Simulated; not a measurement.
**Cost against accuracy in the optics of MgH2O2 (model structure)**

Settings are changed, step by step, from a base run on MgH2O2 (model structure). The structure is a model built here, which may or may not match a known phase.

Method: DFT, PBE, plane-wave PAW, default files, scalar-relativistic, independent-particle optical response without local fields.

Report form: the programs' logs are mostly left out.

**1. The starting structure**

The cell holds 5 atoms: 1 Mg, 2 O and 2 H. Cell: a = 3.393 Å, b = 3.395 Å, c = 31.925 Å, α = 90.0°, β = 90.0°, γ = 120.1°. All Mn replaced by Mg in a single layer of MnH2O2. Vacuum lies along c. The height across the vacuum is the one that the program set for its solve, not the one typed.

**2. Relaxation**

The structure was built or cut out here, so it is relaxed before any spectrum is computed.

This step: DFT, PBE, plane-wave PAW, default files, scalar-relativistic, relaxation.

input.yaml reads:

```yaml
crystal:
  lattice:
    - [3.39315683, 0.0, 0.0]
    - [-1.70368151, 2.93707761, 0.0]
    - [0.0, 0.0, 20.04086868]
  atoms:
    - { symbol: Mg, position: [0.0, 0.0, 0.50009614] }
    - { symbol: O, position: [0.67354974, 0.3366134, 0.4463441] }
    - { symbol: O, position: [0.32186861, 0.67176714, 0.55531044] }
    - { symbol: H, position: [0.73522863, 0.40303933, 0.39863934] }
    - { symbol: H, position: [0.4177356, 0.76903388, 0.60136066] }
  periodic: [true, true, false]
kpoints:
  mp_grid: { grid: [9, 9, 1] }
scf:
  occupations: { method: fermi_dirac, width: 0.05 }
hamiltonian:
  xc: pbe
  pseudopotentials: { kind: paw }
output:
  forces: true
  stress: true
relax:
  f_tol: 0.02
  max_steps: 50
  cell: {}
```

On the command line:

```console
> dft run input.yaml --threads 4 --pin off --max-ram 8192MiB --backend cpu --events-out ev --progress --plain --runs-dir out
```

Elapsed: 17 s, on 4 threads of Intel Xeon Platinum 8488C (Sapphire Rapids), shared host; peak memory 0.69 GiB.

With the open boundary the program solves in a cell lengthened to 31.9 Å along the normal; volumes below are of that cell.

The steps of the relaxation:

```tsv
step	energy less that of the first step (eV)	largest force component (eV/Å)	volume (Å³)
1	0.0000	0.6544	318.17
2	-0.2294	0.6533	306.20
3	-0.3395	0.9646	285.05
4	-0.3556	0.0144	282.16
5*	-0.3426	0.0096	282.16
6	-0.3442	0.0062	280.50
7*	-0.3431	0.0059	280.50
```

Relaxation steps marked * repeat the geometry before them on a plane-wave basis chosen anew for their cell, so energy and pressure can jump there.

```tsv
cell as run	before	after	change
a (Å)	3.393	3.185	-6.1 %
b (Å)	3.395	3.185	-6.2 %
γ (°)	120.12	119.98	-0.1 %
```

The atoms that moved most (Å, along periodic axes as changes of fractional coordinates times the final cell, across vacuum about the mean position):

```tsv
atom	dx	dy	dz	length
H5	-0.068	-0.182	-0.026	0.196
O3	0.081	0.085	-0.067	0.136
H4	-0.070	-0.093	0.040	0.123
Mg1	0.037	0.099	0.005	0.106
O2	0.020	0.090	0.048	0.104
```

Final coordinates:

```cif
data_structure
_symmetry_space_group_name_H-M 'P 1'
_symmetry_Int_Tables_number 1
_cell_length_a 3.1848
_cell_length_b 3.1849
_cell_length_c 31.9254
_cell_angle_alpha 90.000
_cell_angle_beta 90.000
_cell_angle_gamma 119.978
_cell_volume 280.50
loop_
_atom_site_label
_atom_site_type_symbol
_atom_site_fract_x
_atom_site_fract_y
_atom_site_fract_z
_atom_site_occupancy
Mg1 Mg 0.02958 0.03597 0.31409 1
O2 O 0.69625 0.36929 0.28170 1
O3 O 0.36292 0.70265 0.34648 1
H4 H 0.69632 0.36943 0.25150 1
H5 H 0.36332 0.70311 0.37668 1
```

The relaxation ends with a largest force component of 0.0059 eV/Å.

**3. Spectrum**

The spectrum is a sum over vertical transitions between filled and empty bands at the fixed density, so many empty bands are needed.

This step: DFT, PBE, plane-wave PAW, default files, scalar-relativistic, independent-particle optical response without local fields.

input.yaml reads:

```yaml
crystal:
  lattice:
    - [3.1847597538, 0.0044269453, 0.0]
    - [-1.5952148089, 2.7565940261, 0.0]
    - [0.0, 0.0, 31.9254227055]
  atoms:
    - { symbol: Mg, position: [0.0295796916, 0.0359700274, 0.3140895624] }
    - { symbol: O, position: [0.6962490222, 0.3692907941, 0.2816970233] }
    - { symbol: O, position: [0.3629163865, 0.7026517577, 0.346482746] }
    - { symbol: H, position: [0.6963193654, 0.3694333122, 0.2515031617] }
    - { symbol: H, position: [0.3633181144, 0.7031078586, 0.3766767787] }
  periodic: [true, true, false]
kpoints:
  mp_grid: { grid: [10, 10, 1] }
scf:
  occupations: { method: fixed }
hamiltonian:
  xc: pbe
  pseudopotentials: { kind: paw }
output:
  optics:
    e_range: [0, 20]
    de: 0.05
    sigma: 0.15
    nscf_kmesh: { grid: [14, 14, 1] }
    bands: { spectra_wanted_up_to: 20 }
```

The job ended after 77 s (4 threads; peak memory 2.5 GiB; 5 min of CPU time).

Numbers from this step:

| Quantity | Value |
| --- | --- |
| static polarisability along x | 0.6332 Å |
| onset (0.5 % absorbance, or the direct gap if higher) | 3.364 eV |
| strongest absorbance peak | 12.29 eV |
| peak absorbance | 11.76 % |
| least direct gap on the mesh | 3.364 eV |
| bands summed | 92 |
| spectra valid up to | 26.68 eV |
| program's estimate of the k-sum error in Im epsilon | 0.1 % |
| electrons in the f-sum | 10.37 |

The absorbance of the free sheet, E ∥ x or y has structure finer than the step of the table below, so its rows give means over 1 eV, whole bins alone (the curve runs from 0 to 20 eV). Peaks (eV: height): 12.3: 11.8, 14.1: 8.42, 15.0: 6.24, 17.8: 7.82.

The absorbance of the free sheet, E ∥ x or y by photon energy; means over each step:

```tsv
photon energy (eV)	absorbance of the free sheet, E ∥ x or y (%)
2	0
3	0.143
4	0.739
5	0.652
6	0.790
7	1.17
8	1.64
9	2.26
10	3.48
11	4.47
12	8.92
13	8.37
14	6.52
15	5.74
16	5.28
17	4.34
18	6.98
19	5.39
```

**4. Settings drawn wide**

A setting or two is moved away from the usual value to see whether the spectrum cares.

input.yaml: that of step 3 with these lines changed.

```diff
@@ -15,3 +15,3 @@
 scf:
-  occupations: { method: fixed }
+  occupations: { method: methfessel_paxton, width: 0.2 }
 hamiltonian:
@@ -26 +26,2 @@
     bands: { spectra_wanted_up_to: 20 }
+accuracy: low
```

It took 78 s on 4 threads; peak memory 2.5 GiB.

The run finished with changed settings (accuracy = "low", scf.occupations.method = "methfessel_paxton" and scf.occupations.width = 0.2); it serves as a test.

The static polarisability stays at 0.633 Å, the least direct gap stays at 3.36 eV, the onset stays at 3.36 eV and the strongest peak stays at 12.3 eV, at about the same cost.

The absorbance of the free sheet, sound run = this run has structure finer than the step of the table below, so its rows give means over 1 eV, whole bins alone (the curve runs from 0 to 20 eV). Peaks (eV: height): 12.3: 11.8, 14.1: 8.42, 15.0: 6.24, 17.8: 7.82.

The runs together. Absorbance of the free sheet, sound run = this run against photon energy; means over each step:

```tsv
photon energy (eV)	absorbance of the free sheet, sound run = this run (%)
2	0
3	0.143
4	0.739
5	0.652
6	0.790
7	1.17
8	1.64
9	2.26
10	3.48
11	4.47
12	8.92
13	8.37
14	6.52
15	5.74
16	5.28
17	4.34
18	6.98
19	5.39
```

**5. Coarser mesh, 6×6×1**

A change of the response mesh tests the sum over the zone.

input.yaml: that of step 4 with these lines changed.

```diff
@@ -15,3 +15,3 @@
 scf:
-  occupations: { method: methfessel_paxton, width: 0.2 }
+  occupations: { method: fixed }
 hamiltonian:
@@ -24,4 +24,3 @@
     sigma: 0.15
-    nscf_kmesh: { grid: [14, 14, 1] }
+    nscf_kmesh: { grid: [6, 6, 1] }
     bands: { spectra_wanted_up_to: 20 }
-accuracy: low
```

The job ended after 26 s (4 threads; peak memory 1.5 GiB).

Numbers from this step:

- static polarisability along x: 0.6333 Å
- peak absorbance: 11.77 %
- program's estimate of the k-sum error in Im epsilon: 0.13 %
- electrons in the f-sum: 10.40

The absorbance of the free sheet has structure finer than the step of the table below, so its rows give means over 1 eV, whole bins alone (the curve runs from 0 to 20 eV). Peaks (eV: height): base run 12.3: 11.8, 14.1: 8.42, 15.0: 6.24, 17.8: 7.82; coarser mesh, 6×6×1 12.3: 11.8, 14.1: 8.42, 15.0: 6.24, 17.8: 7.82.

The runs together. Table of absorbance of the free sheet by photon energy; means over each step:

```tsv
photon energy (eV)	base run (%)	coarser mesh, 6×6×1 (%)
2	0	0
3	0.143	0.143
4	0.739	0.739
5	0.652	0.652
6	0.790	0.789
7	1.17	1.17
8	1.64	1.64
9	2.26	2.26
10	3.48	3.48
11	4.47	4.47
12	8.92	8.91
13	8.37	8.37
14	6.52	6.53
15	5.74	5.74
16	5.28	5.28
17	4.34	4.34
18	6.98	6.98
19	5.39	5.39
```

The static polarisability stays at 0.633 Å, the least direct gap stays at 3.36 eV, the onset stays at 3.36 eV and the strongest peak stays at 12.3 eV, in 33 % of the base run's time.

**6. Outcome**

```json
{
  "static polarisability along x": "0.633 Å",
  "onset (0.5 % absorbance, or the direct gap if higher)": "3.36 eV",
  "strongest absorbance peak": "12.3 eV",
  "peak absorbance": "11.8 %"
}
```

**Reading.** The static polarisability changes by under 1 % in “coarser mesh, 6×6×1”. In the base run the highest peak of the absorbance is 11.8 % of normally incident light, at 12.29 eV (E ∥ x, up to 20 eV). Excitons and phonon-assisted transitions are missing, and so are local fields; PBE gaps are as a rule too small, which pulls the onset down and the polarisability up. In the base run ε includes the program's bounded estimate of what the bands above those summed add. In the base run the cell is 31.9 Å high, and the in-plane polarisability is (ε − 1) times that height over 4π; a run in another cell uses its own height.

[Logs are printed without paths, hosts, clocks, repeated set-up lines and the standing remarks that a program may print on its own settings, such as how far it seeks lower states.]

[Hosts, paths, dates, database ids (printed as entryN), source tags and the programs' standing remarks are cut or masked in the printed files.]
